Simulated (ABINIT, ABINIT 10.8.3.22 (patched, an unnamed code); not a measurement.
**How the form of the self-energy moves the gap of CaS (Oldhamite)**

Wanted: the gap of CaS (Oldhamite) under several approximations, with cost.

Calculated with ABINIT 10.8.3.22 (patched build); LDA and many-body steps on it, plane waves.

The database entry behind the starting cell differs from later determinations by our own check (0.1 to 0.3 % short, probably kX units), so it need not match the best structure at ambient conditions.

## 1. Set-up

Symmetry: Fm-3m, No. 225, cubic system. The conventional cell has a = 5.686 Å, b = 5.686 Å, c = 5.686 Å, α = 90.00°, β = 90.00°, γ = 90.00°. Ca has 6 S at 2.84 Å nearest. S has 6 Ca at 2.84 Å nearest. Farther neighbours and most contacts between anions are not listed.

The cell and positions come from the Crystallography Open Database and are kept as given unless a step says otherwise.

## 2. Empty states on the mesh, 4×4×4 mesh, 122 bands

This step: ABINIT 10.8.3.22 (patched build); DFT, LDA, plane waves, norm-conserving pseudopotentials.

The sums over transitions need many empty states on a uniform mesh; this step solves for them.

run.abi

```
acell 3*1.0 Angstrom
rprim 
  -0.000000000000 2.843000000000 2.843000000000
  2.843000000000 -0.000000000000 2.843000000000
  2.843000000000 2.843000000000 -0.000000000000
ntypat 2
znucl 20 16
natom 2
typat 1 2
xred 
  0.000000000000 0.000000000000 0.000000000000
  0.500000000000 0.500000000000 0.500000000000
pp_dirpath "pseudos"
pseudos "Ca.upf, S.upf"
ecut 30
ngkpt 4 4 4
nshiftk 1
shiftk 0 0 0
kptopt 1
chksymbreak 0
iscf -2
irdden 1
istwfk *1
nband 122
nbdbuf 10
tolwfr 1e-09
nstep 60
prtvol 0
indata_prefix "in"
outdata_prefix "out"
tmpdata_prefix "tmp"
```

The run is started by

```bash
$ abinit run.abi > log
```

Numbers of over 12 decimals in the logs are rounded to 6 here.

What it wrote:

```text
.Version 10.8.3.22 of ABINIT. v10.8.2 released Aug 2026.

 Symmetries : space group Fm -3 m (#225); Bravais cF (face-center cubic)
[... echo of the input left out ...]
== DATASET  1 ==================================================================
-   mpi_nproc: 1, omp_nthreads: -1 (-1 if OMP is not activated)

--- !DatasetInfo
iteration_state: {dtset: 1, }
dimensions: {natom: 2, nkpt: 8, mband: 122, nsppol: 1, nspinor: 1, nspden: 1, mpw: 2468, }
cutoff_energies: {ecut:  30.0, pawecutdg:  -1.0, }
[...]
3.19024    3.19140    3.19140    3.19140    3.25594    3.25594    3.29288    3.29288
   3.29288    3.32696    3.42977    3.46411    3.46411    3.46411    3.54540    3.66348
   3.66404    3.66463
 prteigrs : prtvol=0 or 1, do not print more k-points.

== END DATASET(S) ==============================================================
================================================================================

 -outvars: echo values of variables after computation  --------
            nband         122
             nkpt           8
          spgroup         225
 [... the other variables as echoed above ...]

 Calculation completed.
```

Run time: 47 s. Hardware: 1 MPI rank of Arm Neoverse V2, shared host; peak memory 0.1 GiB.

This step gave:

- gap: 2.141 eV
- k of the valence top: 0, 0, 0
- k of the conduction bottom: 0.5, 0.5, 0
- least direct gap: 2.965 eV
- k points computed: 8
- lowest point of the top converged band, above the valence top: 85.6002 eV

On this mesh the gap is 2.141 eV.

The density comes from a self-consistent run that is not shown.

## 3. Screening, 4×4×4 mesh, 50 bands, screening to 114.3 eV

The RPA dielectric matrix is built and inverted for each q.

This step: RPA screening on LDA, plane waves, norm-conserving pseudopotentials.

run.abi, as its differences from that of step 2:

```diff
@@ -20,10 +20,11 @@
 chksymbreak 0
-iscf -2
-irdden 1
 istwfk *1
-nband 122
-nbdbuf 10
-tolwfr 1e-09
-nstep 60
-prtvol 0
+occopt 1
+irdwfk 1
+optdriver 3
+nband 50
+ecuteps 4.2
+inclvkb 2
+awtr 1
+symchi 1
 indata_prefix "in"
```

The run is started by

```bash
$ abinit run.abi > log
```

What it wrote:

```text
.Version 10.8.3.22 of ABINIT. v10.8.2 released Aug 2026.

 Symmetries : space group Fm -3 m (#225); Bravais cF (face-center cubic)
[... echo of the input left out ...]
== DATASET  1 ==================================================================
-   mpi_nproc: 1, omp_nthreads: -1 (-1 if OMP is not activated)

--- !DatasetInfo
iteration_state: {dtset: 1, }
dimensions: {natom: 2, nkpt: 8, mband: 50, nsppol: 1, nspinor: 1, nspden: 1, mpw: 2468, }
cutoff_energies: {ecut:  30.0, pawecutdg:  -1.0, }
electrons: {nelect:   1.60000000E+01, charge:   0.00000000E+00, occopt:   1.00000000E+00, tsmear:   1.00000000E-02, }

 SCREENING: Calculation of the susceptibility and dielectric matrices

 Based on a program developped by R.W. Godby, V. Olevano, G. Onida, and L. Reining.
 Incorporated in ABINIT by V. Olevano, G.-M. Rignanese, and M. Torrent.
.Using double precision arithmetic ; gwpc =  8

[... cell and pseudopotentials left out ...]
--------------------------------------------------------------------------------

 ==== K-mesh for the wavefunctions ====
 Number of points in the irreducible wedge :     8
[... list of points left out ...]
 Together with 48 symmetry operations and time-reversal symmetry
 yields    64 points in the full Brillouin Zone.

 ==== Q-mesh for the screening function ====
 Number of points in the irreducible wedge :     8
[... list of points left out ...]
 Together with 48 symmetry operations and time-reversal symmetry
 yields    64 points in the full Brillouin Zone.

 setmesh: FFT mesh size selected  =    25x   25x   25
          total number of points  =        15625

 vcoul_init : cutoff-mode = AUXILIARY_FUNCTION
 q-points for optical limit:   1
     1)      0.000010    0.000020    0.000030

- screening: taking advantage of time-reversal symmetry
- Maximum band index for partially occupied states nbvw = 8
- Remaining bands to be divided among processors   nbcw = 42
- Number of bands treated by each node ~42

 Number of electrons calculated from density =   16.0000; Expected =   16.0000
 average of density, n =  0.051590
 r_s =    1.6664
 omega_plasma =   21.9097 [eV]

 calculating chi0 at frequencies [eV] :
  1    0.000000E+00    0.000000E+00
  2    0.000000E+00    2.190973E+01

--------------------------------------------------------------------------------
  q-point number  1        q = ( 0.000000, 0.000000, 0.000000) [r.l.u.]
--------------------------------------------------------------------------------
[... chi0 elements left out ...]
 For q-point:  0.000010 0.000020 0.000030
  dielectric constant =   5.4187
  dielectric constant without local fields =   6.3226

  Average fulfillment of the sum rule on Im[epsilon] for q-point    1 :     57.58  [%]
[... wings left out ...]
  q-point number  2        q = ( 0.250000, 0.000000, 0.000000) [r.l.u.]
--------------------------------------------------------------------------------
[... chi0 elements left out ...]
  Average fulfillment of the sum rule on Im[epsilon] for q-point    2 :     71.50  [%]

 [... 6 further q-points ...]
```

Elapsed: 13 s, on 1 MPI rank; peak memory 0.19 GiB.

This step gave:

- ε∞ with local fields, on this mesh, along the program's q direction: 5.419
- the same without local fields: 6.323
- plasma frequency: 21.91 eV
- plane waves in the screening matrix: 137

Local fields lower ε∞ by 14 %. On a Γ-centred mesh this coarse the value itself is usually too large, while a short band sum pulls it down.

## 4. G0W0, Godby-Needs plasmon pole

The self-energy is evaluated for the states that the input lists, and the levels follow from it, in one-shot runs by the linearised quasiparticle equation.

This step: G0W0 on LDA, plane waves, norm-conserving pseudopotentials.

run.abi, as its differences from that of step 3:

```diff
@@ -23,8 +23,17 @@
 irdwfk 1
-optdriver 3
+optdriver 4
 nband 50
+gwcalctyp 0
+ecutsigx 30
+symsigma 1
+nkptgw 2
+kptgw 
+  0.0000000000 0.0000000000 0.0000000000
+  0.5000000000 0.5000000000 0.0000000000
+bdgw 
+  6 12
+  7 10
 ecuteps 4.2
-inclvkb 2
-awtr 1
-symchi 1
+irdscr 1
+ppmodel 1
 indata_prefix "in"
```

The run is started by

```bash
$ abinit run.abi > log
```

What it wrote:

```text
.Version 10.8.3.22 of ABINIT. v10.8.2 released Aug 2026.

 Symmetries : space group Fm -3 m (#225); Bravais cF (face-center cubic)
[... echo of the input left out ...]
== DATASET  1 ==================================================================
-   mpi_nproc: 1, omp_nthreads: -1 (-1 if OMP is not activated)

--- !DatasetInfo
iteration_state: {dtset: 1, }
dimensions: {natom: 2, nkpt: 8, mband: 50, nsppol: 1, nspinor: 1, nspden: 1, mpw: 2468, }
cutoff_energies: {ecut:  30.0, pawecutdg:  -1.0, }
electrons: {nelect:   1.60000000E+01, charge:   0.00000000E+00, occopt:   1.00000000E+00, tsmear:   1.00000000E-02, }

 SIGMA: Calculation of the GW corrections

 Based on a program developped by R.W. Godby, V. Olevano, G. Onida, and L. Reining.
 Incorporated in ABINIT by V. Olevano, G.-M. Rignanese, and M. Torrent.
.Using double precision arithmetic ; gwpc =  8

[... cell and pseudopotentials left out ...]
--------------------------------------------------------------------------------

 ==== K-mesh for the wavefunctions ====
 Number of points in the irreducible wedge :     8
[... list of points left out ...]
 Together with 48 symmetry operations and time-reversal symmetry
 yields    64 points in the full Brillouin Zone.

 ==== Q-mesh for screening function ====
 Number of points in the irreducible wedge :     8
[... list of points left out ...]
 Together with 48 symmetry operations and time-reversal symmetry
 yields    64 points in the full Brillouin Zone.

 vcoul_init : cutoff-mode = AUXILIARY_FUNCTION
 q-points for optical limit:   1
     1)      0.000010    0.000020    0.000030
 setmesh: FFT mesh size selected  =    40x   40x   40
          total number of points  =        64000

 Number of electrons calculated from density =   16.0000; Expected =   16.0000
 average of density, n =  0.051590
 r_s =    1.6664
 omega_plasma =   21.9097 [eV]

 === KS Band Gaps ===
  >>>> For spin  1
   Minimum direct gap =   2.9650 [eV], located at k-point      :   0.5000  0.5000  0.0000
   Fundamental gap    =   2.1409 [eV], Top of valence bands at :   0.0000  0.0000  0.0000
                                       Bottom of conduction at :   0.5000  0.5000  0.0000
 SIGMA fundamental parameters:
 PLASMON POLE MODEL  1
 number of plane-waves for SigmaX                 2421
 number of plane-waves for SigmaC and W            137
 number of plane-waves for wavefunctions          2421
 number of bands                                    50
 number of independent spin polarizations            1
 number of spinorial components                      1
 number of k-points in IBZ                           8
 number of q-points in IBZ                           8
 number of symmetry operations                      48
 number of k-points in BZ                           64
 number of q-points in BZ                           64
 number of frequencies for dSigma/dE                 9
 frequency step for dSigma/dE [eV]                0.25
 number of omega for Sigma on real axis              0
 max omega for Sigma on real axis  [eV]           0.00
 zcut for avoiding poles [eV]                     0.10

 EPSILON^-1 parameters (SCR file):
 dimension of the eps^-1 matrix on file            137
 dimension of the eps^-1 matrix used               137
 number of plane-waves for wavefunctions          2421
 number of bands                                    50
 number of q-points in IBZ                           8
 number of frequencies                               2
 number of real frequencies                          1
 number of imag frequencies                          1

 matrix elements of self-energy operator (all in [eV])

 Perturbative Calculation

--- !SelfEnergy_ee
iteration_state: {dtset: 1, }
kpoint     : [   0.000,    0.000,    0.000, ]
spin       : 1
KS_gap     :    3.902
QP_gap     :    5.459
Delta_QP_KS:    1.556
data: !SigmaeeData |
     Band     E0 <VxcDFT>   SigX SigC(E0)      Z dSigC/dE  Sig(E)    E-E0       E
        6   4.004 -13.024 -16.098   2.136   0.784  -0.276 -13.759  -0.735   3.268
        7   4.004 -13.024 -16.098   2.136   0.784  -0.276 -13.759  -0.735   3.268
        8   4.004 -13.024 -16.098   2.136   0.784  -0.276 -13.759  -0.735   3.268
        9   7.906  -9.868  -5.092  -3.769   0.816  -0.226  -9.047   0.821   8.727
       10   7.968 -12.379  -6.169  -4.034   0.809  -0.236 -10.618   1.762   9.730
       11   7.968 -12.379  -6.169  -4.034   0.809  -0.236 -10.618   1.762   9.730
       12   7.968 -12.379  -6.169  -4.034   0.809  -0.236 -10.618   1.762   9.730

--- !SelfEnergy_ee
iteration_state: {dtset: 1, }
kpoint     : [   0.500,    0.500,    0.000, ]
spin       : 1
KS_gap     :    2.965
QP_gap     :    5.050
Delta_QP_KS:    2.085
data: !SigmaeeData |
     Band     E0 <VxcDFT>   SigX SigC(E0)      Z dSigC/dE  Sig(E)    E-E0       E
        7   3.180 -12.597 -15.985   2.343   0.781  -0.280 -13.413  -0.816   2.364
        8   3.180 -12.597 -15.985   2.343   0.781  -0.280 -13.413  -0.816   2.364
        9   6.144 -10.499  -5.428  -3.519   0.818  -0.222  -9.229   1.269   7.414
       10   9.468 -15.088  -8.111  -4.120   0.803  -0.245 -12.794   2.294  11.762

== END DATASET(S) ==============================================================
================================================================================

 -outvars: echo values of variables after computation  --------
           etotal      0.0000000000E+00
            nband          50
             nkpt           8
          spgroup         225
 [... the other variables as echoed above ...]

 Calculation completed.
```

Run time: 6.3 s. Hardware: 1 MPI rank; peak memory 0.2 GiB.

This step gave:

* G0W0 gap on the points computed: 4.146 eV
* starting gap on the mesh: 2.141 eV
* k of the valence top: 0, 0, 0
* k of the conduction bottom: 0.5, 0.5, 0
* Z at the valence top: 0.784
* Z at the conduction bottom: 0.818
* least direct G0W0 gap on the computed points: 5.05 eV

The gap on the mesh goes from 2.14 eV to 4.15 eV, a correction of +2.01 eV.

## 5. G0W0, Hybertsen-Louie plasmon pole

run.abi, as its differences from that of step 4:

```diff
@@ -37,3 +37,3 @@
 irdscr 1
-ppmodel 1
+ppmodel 2
 indata_prefix "in"
```

The run is started by

```bash
$ abinit run.abi > log
```

What it wrote:

```text
.Version 10.8.3.22 of ABINIT. v10.8.2 released Aug 2026.

 Symmetries : space group Fm -3 m (#225); Bravais cF (face-center cubic)
[... echo of the input left out ...]
== DATASET  1 ==================================================================
-   mpi_nproc: 1, omp_nthreads: -1 (-1 if OMP is not activated)

--- !DatasetInfo
iteration_state: {dtset: 1, }
dimensions: {natom: 2, nkpt: 8, mband: 50, nsppol: 1, nspinor: 1, nspden: 1, mpw: 2468, }
cutoff_energies: {ecut:  30.0, pawecutdg:  -1.0, }
electrons: {nelect:   1.60000000E+01, charge:   0.00000000E+00, occopt:   1.00000000E+00, tsmear:   1.00000000E-02, }

 SIGMA: Calculation of the GW corrections

 Based on a program developped by R.W. Godby, V. Olevano, G. Onida, and L. Reining.
 Incorporated in ABINIT by V. Olevano, G.-M. Rignanese, and M. Torrent.
.Using double precision arithmetic ; gwpc =  8

[... cell and pseudopotentials left out ...]
--------------------------------------------------------------------------------

 ==== K-mesh for the wavefunctions ====
 Number of points in the irreducible wedge :     8
[... list of points left out ...]
 Together with 48 symmetry operations and time-reversal symmetry
 yields    64 points in the full Brillouin Zone.

 ==== Q-mesh for screening function ====
 Number of points in the irreducible wedge :     8
[... list of points left out ...]
 Together with 48 symmetry operations and time-reversal symmetry
 yields    64 points in the full Brillouin Zone.

 vcoul_init : cutoff-mode = AUXILIARY_FUNCTION
 q-points for optical limit:   1
     1)      0.000010    0.000020    0.000030
 setmesh: FFT mesh size selected  =    40x   40x   40
          total number of points  =        64000

 Number of electrons calculated from density =   16.0000; Expected =   16.0000
[...]
number of omega for Sigma on real axis              0
 max omega for Sigma on real axis  [eV]           0.00
 zcut for avoiding poles [eV]                     0.10

 EPSILON^-1 parameters (SCR file):
 dimension of the eps^-1 matrix on file            137
 dimension of the eps^-1 matrix used               137
 number of plane-waves for wavefunctions          2421
 number of bands                                    50
 number of q-points in IBZ                           8
 number of frequencies                               2
 number of real frequencies                          1
 number of imag frequencies                          1

 matrix elements of self-energy operator (all in [eV])

 Perturbative Calculation

--- !SelfEnergy_ee
iteration_state: {dtset: 1, }
kpoint     : [   0.000,    0.000,    0.000, ]
spin       : 1
KS_gap     :    3.902
QP_gap     :    5.447
Delta_QP_KS:    1.545
data: !SigmaeeData |
     Band     E0 <VxcDFT>   SigX SigC(E0)      Z dSigC/dE  Sig(E)    E-E0       E
        6   4.004 -13.024 -16.098   1.971   0.835  -0.197 -13.945  -0.922   3.082
        7   4.004 -13.024 -16.098   1.971   0.835  -0.197 -13.945  -0.922   3.082
        8   4.004 -13.024 -16.098   1.971   0.835  -0.197 -13.945  -0.922   3.082
[...]
--- !SelfEnergy_ee
iteration_state: {dtset: 1, }
kpoint     : [   0.500,    0.500,    0.000, ]
spin       : 1
KS_gap     :    2.965
QP_gap     :    5.041
Delta_QP_KS:    2.076
data: !SigmaeeData |
     Band     E0 <VxcDFT>   SigX SigC(E0)      Z dSigC/dE  Sig(E)    E-E0       E
[...]
9   6.144 -10.499  -5.428  -3.837   0.853  -0.172  -9.446   1.053   7.198
       10   9.468 -15.088  -8.111  -4.379   0.840  -0.191 -12.907   2.181  11.649

== END DATASET(S) ==============================================================
================================================================================

 -outvars: echo values of variables after computation  --------
           etotal      0.0000000000E+00
            nband          50
             nkpt           8
          spgroup         225
 [... the other variables as echoed above ...]

 Calculation completed.
```

It took 6.3 s on 1 MPI rank; peak memory 0.2 GiB.

Numbers from this step:

```yaml
g0w0_gap_on_the_points_computed: 4.116 eV
starting_gap_on_the_mesh: 2.141 eV
k_of_the_valence_top: 0, 0, 0
k_of_the_conduction_bottom: 0.5, 0.5, 0
z_at_the_valence_top: 0.835
z_at_the_conduction_bottom: 0.853
least_direct_g0w0_gap_on_the_computed_points: 5.041 eV
```

Against G0W0 in ABINIT (4×4×4 mesh, 50 bands, screening to 114.3 eV, Godby-Needs plasmon pole), the gap moves by −0.030 eV.

## 6. G0W0, von der Linden-Horsch plasmon pole

run.abi, as its differences from that of step 5:

```diff
@@ -37,3 +37,3 @@
 irdscr 1
-ppmodel 2
+ppmodel 3
 indata_prefix "in"
```

The run is started by

```bash
$ abinit run.abi > log
```

What it wrote:

```text
.Version 10.8.3.22 of ABINIT. v10.8.2 released Aug 2026.

 Symmetries : space group Fm -3 m (#225); Bravais cF (face-center cubic)
[... echo of the input left out ...]
== DATASET  1 ==================================================================
-   mpi_nproc: 1, omp_nthreads: -1 (-1 if OMP is not activated)

--- !DatasetInfo
iteration_state: {dtset: 1, }
dimensions: {natom: 2, nkpt: 8, mband: 50, nsppol: 1, nspinor: 1, nspden: 1, mpw: 2468, }
cutoff_energies: {ecut:  30.0, pawecutdg:  -1.0, }
[...]
Band     E0 <VxcDFT>   SigX SigC(E0)      Z dSigC/dE  Sig(E)    E-E0       E
[...]
9   6.144 -10.499  -5.428  -3.828   0.867  -0.153  -9.422   1.077   7.222
       10   9.468 -15.088  -8.111  -4.219   0.855  -0.170 -12.730   2.358  11.826

== END DATASET(S) ==============================================================
================================================================================

 -outvars: echo values of variables after computation  --------
           etotal      0.0000000000E+00
            nband          50
             nkpt           8
          spgroup         225
 [... the other variables as echoed above ...]

 Calculation completed.
```

Wall time 3.8 s (1 MPI rank); peak memory 0.2 GiB.

This step gave:

- G0W0 gap on the points computed: 4.24 eV
- starting gap on the mesh: 2.141 eV
- k of the valence top: 0, 0, 0
- k of the conduction bottom: 0.5, 0.5, 0
- least direct G0W0 gap on the computed points: 5.187 eV

Against G0W0 in ABINIT (4×4×4 mesh, 50 bands, screening to 114.3 eV, Godby-Needs plasmon pole), the gap moves by +0.094 eV.

[end of part 1 of 2]

[Paths, hosts, dates, memory and timing lines, banners, echoed tables and standing remarks are left out of the program output.]

[Logs are printed without paths, hosts, clocks, repeated set-up lines and the standing remarks that a program may print on its own settings, such as how far it seeks lower states.]

[Runs of the session that timed out or met a known fault of the program may be left out.]

[Hosts, paths, dates, database ids (printed as entryN), source tags and the programs' standing remarks are cut or masked in the printed files.]

[G0W0 gaps are taken among the corrected bands and points alone; a level outside them can change the order at an edge.]

[Where the unnamed code stands beside ABINIT at settings called matched, ABINIT's density can come from a denser mesh and the files from another edition; pairs whose starting gaps differed by over 0.03 eV were left out, so agreement reads better than it is.]
